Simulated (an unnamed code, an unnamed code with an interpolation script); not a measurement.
An input for the unnamed code (Si2N2O (Sinoite)):

```yaml
crystal:
  lattice:
    - [4.4345, -2.7465, 0.0]
    - [4.4345, 2.7465, 0.0]
    - [0.0, 0.0, 4.849]
  atoms:
    - { symbol: Si, position: [0.3273852722, 0.0268627777, 0.7243902137] }
    - { symbol: Si, position: [0.6726147278, 0.9731372223, 0.2243902137] }
    - { symbol: Si, position: [0.9731372223, 0.6726147278, 0.7243902137] }
    - { symbol: Si, position: [0.0268627777, 0.3273852722, 0.2243902137] }
    - { symbol: "N", position: [0.3429996121, 0.0959584202, 0.3802253242] }
    - { symbol: "N", position: [0.6570003879, 0.9040415798, 0.8802253242] }
    - { symbol: "N", position: [0.9040415798, 0.6570003879, 0.3802253242] }
    - { symbol: "N", position: [0.0959584202, 0.3429996121, 0.8802253242] }
    - { symbol: O, position: [0.2077995374, 0.7922004626, 0.7747689242] }
    - { symbol: O, position: [0.7922004626, 0.2077995374, 0.2747689242] }
kpoints:
  mp_grid: { grid: [4, 4, 4] }
hamiltonian:
  xc: lda
  pseudopotentials: { kind: paw, paw: { folder: soft_1 }, xc_functional: pbe }
scf:
  occupations: { method: fixed }
  n_extra_bands: 62
output:
  wannier:
    kmesh: [4, 4, 4]
    projections:
      - { species: "N", l: p, shell: 2 }
      - { species: O, l: p, shell: 2 }
      - { species: Si, l: s, shell: 3 }
      - { species: Si, l: p, shell: 3 }
    minimise: true
    write_hr: true
    seedname: w
    conv_tol: 1.0e-06
    max_iter: 20000
    stability_check: false
    disentanglement:
      window: [-4.62, 18.79]
      frozen_window: [-4.62, 13.15]
      conv_tol: 1.0e-08
```

```sh
dft run input.yaml --threads 3 --pin off --max-ram 92160MiB --backend cuda --events-out ev --progress --plain --runs-dir out --devices 1 --max-vram 13GiB
```

Estimate wall time and host memory on 1 × NVIDIA H100 80GB HBM3 (shared by 6 runs) with 3 threads of AMD EPYC 7R13 (Zen 3), shared host.

It took 22 s; on shared hardware allow 11 s to 43 s. Peak host memory was 1.0 GiB.

[Paths, hosts, dates, memory and timing lines, banners, echoed tables and standing remarks are left out of the program output.]

[Logs are printed without paths, hosts, clocks, repeated set-up lines and the standing remarks that a program may print on its own settings, such as how far it seeks lower states.]

[Runs of the session that timed out or met a known fault of the program may be left out.]

[Hosts, paths, dates, database ids (printed as entryN), source tags and the programs' standing remarks are cut or masked in the printed files.]
